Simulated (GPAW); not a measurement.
# Optical spectrum of CdTe, level by level

Settings are changed, step by step, from a base run on CdTe. The cell comes from an older database entry, whose edges can differ from later determinations, mostly by under a per cent.

Program: GPAW 26.7.0. Level of theory: DFT, PBE, plane-wave PAW (GPAW data sets), scalar-relativistic, RPA, optical limit. Results are calculated unless marked as measured.

The database entry behind the starting cell differs from later determinations by our own check (an axis about 1.1 % short against later determinations), so it need not match the best structure at ambient conditions.

## Step 1: The starting structure

Symmetry: F-43m, No. 216, cubic system. The conventional cell has a = 6.410 Å, b = 6.410 Å, c = 6.410 Å, α = 90.00°, β = 90.00°, γ = 90.00°. Nearest to Te lie 4 Cd at 2.78 Å. Cd has 4 Te at 2.78 Å nearest. Farther neighbours and most contacts between anions are not listed.

Coordinates:

```cif
data_structure
_symmetry_space_group_name_H-M 'P 1'
_symmetry_Int_Tables_number 1
_cell_length_a 4.5326
_cell_length_b 4.5326
_cell_length_c 4.5326
_cell_angle_alpha 60.000
_cell_angle_beta 60.000
_cell_angle_gamma 60.000
_cell_volume 65.84
loop_
_atom_site_label
_atom_site_type_symbol
_atom_site_fract_x
_atom_site_fract_y
_atom_site_fract_z
_atom_site_occupancy
Te1 Te 0.75000 0.75000 0.75000 1
Cd2 Cd 0.00000 0.00000 0.00000 1
```

## Step 2: Bands for the response

At the fixed density, many empty bands are solved on the mesh of the response, since the spectrum sums over them.

This step: DFT, PBE, plane-wave PAW (GPAW data sets), scalar-relativistic, bands at fixed density (GPAW 26.7.0).

nscf.py reads:

```python
from ase.dft.bandgap import bandgap
from gpaw import GPAW, FermiDirac

calc = GPAW('gs.gpw').fixed_density(kpts={'size': (11, 11, 11), 'gamma': True}, nbands=52, convergence={'bands': 46},
                                    occupations=FermiDirac(0.001), txt='nscf.txt')
print('gap (eV)', bandgap(calc, output=None)[0])
print('direct gap (eV)', bandgap(calc, direct=True, output=None)[0])
print('top band over the Fermi level (eV)', min(calc.get_eigenvalues(kpt=k)[45] for k in range(len(calc.get_ibz_k_points()))) - calc.get_fermi_level())
calc.write('full.gpw', mode='all')
```

Run with:

```
$ OMP_NUM_THREADS=1 python nscf.py
```

Numbers of over 12 decimals in the logs are rounded to 6 here.

Output:

```text
Diagonalizing LCAO Hamiltonian
Converting LCAO to pw mode
convergence criteria:
- Maximum integral of absolute [eigenst]ate change: 4e-08 eV^2 / valence electron
maximum number of iterations: 150

SCF iterations
|iter     |      energy | eigst |  dens |
|iter:   1||             | +3.87 |       |
|iter:   2||             | +2.49 |       |
|iter:   3||             | +1.52 |       |
[...]
|iter:  13||             | -6.70 |       |
|iter:  14||             | -7.26 |       |
|iter:  15||             | -7.65c|       |
SCF steps: 15
  __  _  _
 | _ |_)|_||  |
 |__||  | ||/\| - 26.7.0

Versions:
  Python: 3.12.14
  ASE:    3.29.0
  Numpy:  2.5.5
  Scipy:  1.18.1
  Libxc:  7.0.0

Input parameters:
  mode=PW(ecut=550.0),
  convergence={'bands': 46},
  gpts=array([25, 25, 25]),
  kpts=MonkhorstPack(size=(11, 11, 11), gamma=True),
  maxiter=150,
  nbands=52,
  occupations=Occupations(name='fermi-dirac', width=0.001, fixmagmom=False),
  parallel={},
  xc=XC(name='PBE')

--- standard output ---
gap (eV) 0.871307
direct gap (eV) 0.871307
top band over the Fermi level (eV) 32.720576
```

Wall time 2.3 min (1 thread of Arm Neoverse V1, shared host); peak memory 0.26 GiB.

Numbers from this step:

| Item | Value |
| --- | --- |
| gap on the k-mesh | 0.8713 eV |
| direct gap on the mesh | 0.8713 eV |

## Step 3: Dielectric function, RPA

Transitions between filled and empty bands, summed over the zone, give the optical response, so mesh, band count and broadening shape it.

The induced potential is part of this response.

This step: DFT, PBE, plane-wave PAW (GPAW data sets), scalar-relativistic, RPA, optical limit (GPAW 26.7.0).

df.py reads:

```python
from gpaw.response.df import DielectricFunction

df = DielectricFunction('full.gpw', frequencies={'type': 'nonlinear', 'domega0': 0.03, 'omega2': 8},
                        ecut=70,
                        eta=0.12,
                        nbands=46,
                        txt='df.txt')
for direction in ['x']:
    df.get_dielectric_function(xc='RPA', direction=direction, filename=f'df_{direction}.csv')
```

Run with:

```
$ OMP_NUM_THREADS=1 python df.py
```

Output:

```text
Using integrator: PointIntegrator
NonLinearFrequencyDescriptor(from 0.000 to 47.253 eV, 458 points)
Nonperiodic BCs:  [False False False]
Using integrator: PointIntegrator
NonLinearFrequencyDescriptor(from 0.000 to 47.253 eV, 458 points)
Nonperiodic BCs:  [False False False]

Calculating chi0 body with:
    Ground state adapter containing:
    Number of spins: 1
    Number of kpoints: 1331
    Number of irreducible kpoints: 56
    Number of completely occupied states: 9
    Number of partially occupied states: 9

    Linear response parametrization:
    q_c: [0.0, 0.0, 0.0]
[...]
Calculating chi0 optical extensions with:
    Ground state adapter containing:
    Number of spins: 1
    Number of kpoints: 1331
    Number of irreducible kpoints: 56
    Number of completely occupied states: 9
    Number of partially occupied states: 9

    Linear response parametrization:
    Number of frequency points: 458
    Planewave cutoff: 70.0
    Number of bands: 46
    Number of planewaves: 89
    Broadening (eta): 0.12
Integrating chi0 head and wings.

Symmetries of q_c:
    Direct symmetries (Uq -> q): 24
    Indirect symmetries (TUq -> q): 24
In total 48 allowed symmetries.

56 groups of equivalent kpoints. 95.792637% reduction.

Integral kind: spectral function wings
```

Wall time 16 s (1 thread); peak memory 0.4 GiB.

Read-outs, printed or worked out from the files:

```
electronic dielectric constant ε∞, mean over x, y and z (by symmetry where fewer were run) : 8.175
```

The Im ε, E ∥ x has structure finer than the step of the table below, so its rows give means over 0.5 eV, whole bins alone (the curve runs from 0 to 14.0 eV). Peaks (eV: height): 2.66: 8.06, 3.22: 8.83, 4.61: 12.6, 5.08: 10.6, 6.33: 6.66.

Sum at mesh points, not converged in k; values under the direct gap are tails of Lorentzian lines. Im ε, E ∥ x against photon energy; means over each step:

```tsv
photon energy (eV)	Im ε, E ∥ x
0.5	0.360
1.0	1.27
1.5	1.89
2.0	2.49
2.5	5.25
3.0	6.56
3.5	6.43
4.0	6.90
4.5	10.6
5.0	9.71
5.5	5.41
6.0	6.09
6.5	5.52
7.0	3.71
7.5	3.13
8.0	2.32
8.5	1.86
9.0	1.52
9.5	1.24
10.0	1.26
10.5	0.932
11.0	0.932
11.5	0.901
12.0	0.783
12.5	0.650
13.0	0.704
13.5	0.703
```

## Step 4: ALDA kernel with scissors of 2 eV

The adiabatic LDA kernel adds short-range exchange and correlation to the response; in crystals it binds no excitons.

This step: DFT, PBE, plane-wave PAW (GPAW data sets), scalar-relativistic, linear-response TDDFT with the ALDA kernel, optical limit (GPAW 26.7.0).

df.py, as its differences from that of step 3:

```diff
@@ -6,4 +6,5 @@
                         nbands=46,
+                        eshift=2,
                         txt='df.txt')
 for direction in ['x']:
-    df.get_dielectric_function(xc='RPA', direction=direction, filename=f'df_{direction}.csv')
+    df.get_dielectric_function(xc='ALDA', direction=direction, filename=f'df_{direction}.csv')
```

Run with:

```
$ OMP_NUM_THREADS=1 python df.py
```

Output:

```text
Using integrator: PointIntegrator
NonLinearFrequencyDescriptor(from 0.000 to 47.253 eV, 458 points)
Nonperiodic BCs:  [False False False]
Using integrator: PointIntegrator
NonLinearFrequencyDescriptor(from 0.000 to 47.253 eV, 458 points)
Nonperiodic BCs:  [False False False]

Calculating chi0 body with:
    Ground state adapter containing:
    Number of spins: 1
    Number of kpoints: 1331
    Number of irreducible kpoints: 56
    Number of completely occupied states: 9
    Number of partially occupied states: 9

    Linear response parametrization:
    q_c: [0.0, 0.0, 0.0]
[...]
Calculating chi0 optical extensions with:
    Ground state adapter containing:
    Number of spins: 1
    Number of kpoints: 1331
    Number of irreducible kpoints: 56
    Number of completely occupied states: 9
    Number of partially occupied states: 9

    Linear response parametrization:
    Number of frequency points: 458
    Planewave cutoff: 70.0
    Number of bands: 46
    Number of planewaves: 89
    Broadening (eta): 0.12
Integrating chi0 head and wings.

Symmetries of q_c:
    Direct symmetries (Uq -> q): 24
    Indirect symmetries (TUq -> q): 24
In total 48 allowed symmetries.

56 groups of equivalent kpoints. 95.792637% reduction.

Integral kind: spectral function wings
```

Wall time 26 s (1 thread); peak memory 1 GiB.

Numbers from this step:

- electronic dielectric constant ε∞, mean over x, y and z (by symmetry where fewer were run): 5.862
- main peak of Im epsilon, first axis: 6.572 eV

The Im ε has structure finer than the step of the table below, so its rows give means over 0.25 eV, whole bins alone (the curve runs from 0 to 14.0 eV). Peaks (eV: height): base run 2.663: 8.06, 3.220: 8.83, 4.607: 12.6, 5.077: 10.6, 6.334: 6.66; ALDA kernel with scissors of 2 eV 4.654: 8.76, 5.221: 9.67, 6.548: 13.8, 7.788: 6.89.

The runs together. The Im ε by photon energy; means over each step:

```tsv
photon energy (eV)	base run	ALDA kernel with scissors of 2 eV
0.25	0.0910	0.00926
0.50	0.280	0.0189
0.75	1.24	0.0292
1.00	1.32	0.0409
1.25	0.784	0.0547
1.50	2.26	0.0718
1.75	1.90	0.0949
2.00	2.55	0.130
2.25	3.26	0.193
2.50	5.03	0.369
2.75	6.71	1.34
3.00	6.03	1.41
3.25	8.10	0.876
3.50	5.92	2.39
3.75	6.22	2.07
4.00	7.03	2.76
4.25	7.54	3.56
4.50	11.2	5.59
4.75	11.0	7.27
5.00	10.0	6.68
5.25	7.61	8.85
5.50	4.80	6.48
5.75	6.00	6.87
6.00	5.93	7.77
6.25	6.32	8.54
6.50	5.62	12.6
6.75	4.07	11.5
7.00	3.74	10.3
7.25	3.55	7.54
7.50	3.26	4.97
7.75	2.38	6.35
8.00	2.39	6.27
8.25	2.11	6.60
8.50	1.85	5.63
8.75	1.66	4.12
9.00	1.53	3.82
9.25	1.35	3.62
9.50	1.20	3.24
9.75	1.31	2.38
10.00	1.29	2.38
10.25	1.02	2.12
10.50	0.921	1.86
10.75	0.905	1.70
11.00	0.951	1.57
11.25	0.896	1.37
11.50	0.891	1.23
11.75	0.912	1.36
12.00	0.776	1.28
12.25	0.693	1.02
12.50	0.645	0.951
12.75	0.650	0.954
13.00	0.711	1.01
13.25	0.722	0.948
13.50	0.716	0.922
13.75	0.635	0.895
```

ε∞ goes from 8.17 to 5.86, at about the same cost with the bands' step included (this step alone took 26 s, against 16 s). Kernel and scissors change together here, so their effects are mixed.

## Step 5: Outcome

| Property | Result |
| --- | --- |
| electronic dielectric constant ε∞, mean over x, y and z (by symmetry where fewer were run) (RPA) | 8.17 |

In words: ε∞ moves in “ALDA kernel with scissors of 2 eV” (-28 %). On the mesh the gap is 0.87 eV and the least direct gap 0.87 eV. In the base spectrum excitons and phonon-assisted transitions are missing; PBE gaps are as a rule too small, which pulls the onset down and ε∞ up. Spin-orbit coupling is left out although heavy atoms are present. In this version of GPAW the matrix elements of the optical limit are incomplete, which can lower ε − 1 by up to a tenth where first-row anions or d states rule, and shift it by more in d metals. In the base run the sum runs over mesh points 0.15 Å⁻¹ apart with no interpolation, so peaks are partly noise of the mesh; over so small a direct gap single mesh points weigh heavily, so ε∞, n and their changes from run to run can be far off.

[Machine, clock and banner lines and Python warnings are left out of the logs.]

[Logs are printed without paths, hosts, clocks, repeated set-up lines and the standing remarks that a program may print on its own settings, such as how far it seeks lower states.]

[Hosts, paths, dates, database ids (printed as entryN), source tags and the programs' standing remarks are cut or masked in the printed files.]
